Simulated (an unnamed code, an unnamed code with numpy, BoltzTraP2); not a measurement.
# CuI: |S| of holes against n = N_ionised, fitted and tested on a withheld row

System: CuI, 2 Cu and 2 I in the cell, space group P-3m1. Cell as run: a = 4.007, b = 4.007, c = 7.015 Å, angles 90.0, 90.0, 120.0°, 4 atoms. From the study “CuI: polar coupling, polarons and model mobilities”.

Method: DFT LDA, scalar-relativistic, plane waves, PAW (unnamed code). Settings shared by all rows: cutoff 420 eV. The relaxation-time mobilities include in-scattering, computed again from the inputs after a first pass without it. The continuum model cannot tell whether a carrier traps itself on a few atoms, as holes do in many halides and oxides. Two models stand side by side: the polaron model dresses the carrier and counts polar modes alone, while the relaxation-time model keeps the bare mass and adds acoustic and impurity scattering, so their mobilities need not agree. Hellwarth's formula also reads low where kT is well under the phonon energy, by about 3kT/2ħω. These are closed-form models on parabolic, isotropic bands, good for trends.

Parabolic valleys; elastic rates added, polar scattering with in-scattering (Rode's ladder).

The table, with one value held back:

```csv
n = N_ionised (cm⁻³),|S| of holes (μV/K)
1.000e15,1235
1.000e16,1037
1.000e17,842
1.000e18,654
1.000e19,?
1.000e20,264
```

Q: Fit the rows given and predict the |S| of holes at n = N_ionised = 1.000e19 cm⁻³.

**Law.** For a non-degenerate semiconductor the Seebeck coefficient moves by (k/e) ln 10 = 198 μV/K for each decade of carriers, a straight line in log10 n. Only rows with |S| over 200 μV/K (a picked bound, near the onset of degeneracy) and past any maximum of |S| are used. In symbols, S = c0 + c1 log10 n, with |S| of holes in μV/K.

**Fit.** Least squares on 5 rows: the means are 17.2 for log10 n and 806.4 for the value; the sums about the means are Sxx = 14.8 and Sxy = -2867.4. So c1 = Sxy/Sxx = -193.74 and c0 = 806.4 − c1 × 17.2 = 4138.78.

```csv
n = N_ionised (cm⁻³),log10 n,computed,fit,computed − fit
1.000e15,15,1235,1232.7,2.3
1.000e16,16,1037,1038.9,-1.9
1.000e17,17,842,845.2,-3.2
1.000e18,18,654,651.5,2.5
1.000e20,20,264,264.0,0.0
```

The slope is -194 μV/K a decade, 98 % of the non-degenerate 198.

**Prediction.** At n = N_ionised = 1.000e19 cm⁻³, log10 n = 19, so the law predicts 457.7 μV/K. The computed value is 469 μV/K, 11.3 above the prediction (2.5 % of it). The row lies between fitted rows, so this is an interpolation. The miss is 5 times the rms residual of the fit, 2.3.

Wall times in the study that this comes from, which may hold more runs than are used here (LDA, CuI, 4 atoms), all on 2 threads of Intel Xeon Platinum 8488C (Sapphire Rapids), shared host:

| program | run | k-mesh | cutoff | dense mesh | runs | wall time |
| --- | --- | --- | --- | --- | --- | --- |
| unnamed code | SCF | 6×6×4 | 420 eV | – | 1 | 3.8 s |
| unnamed code | cell relaxation | 9×9×4 | 420 eV | – | 3 | 7.2 to 38 s each |
| unnamed code | SCF | 9×9×4 | 420 eV | – | 1 | 3 s |
| unnamed code | SCF, dense-mesh levels and bands, from a saved state | 9×9×4 | 420 eV | 18×18×8 | 1 | 17 s |
| unnamed code | SCF and states at listed k-points, from a saved state | 9×9×4 | 420 eV | – | 3 | 3.6 to 13 s each |
| BoltzTraP2 | BoltzTraP2 interpolation and integration | – | – | 18×18×8 | 1 | 3.8 s |
| unnamed code | relaxation of atoms and states at listed k-points | 6×6×4 | 420 eV | – | 6 | 7.7 to 14 s each |
| unnamed code | DFPT phonons | 9×9×4 | 420 eV | – | 1 | 3.6 min |

[Launcher and loader lines and one remark on files are left out of these logs.]

[Logs are printed without paths, hosts, clocks, repeated set-up lines and the standing remarks that a program may print on its own settings, such as how far it seeks lower states.]

[Hosts, paths, dates, database ids (printed as entryN), source tags and the programs' standing remarks are cut or masked in the printed files.]
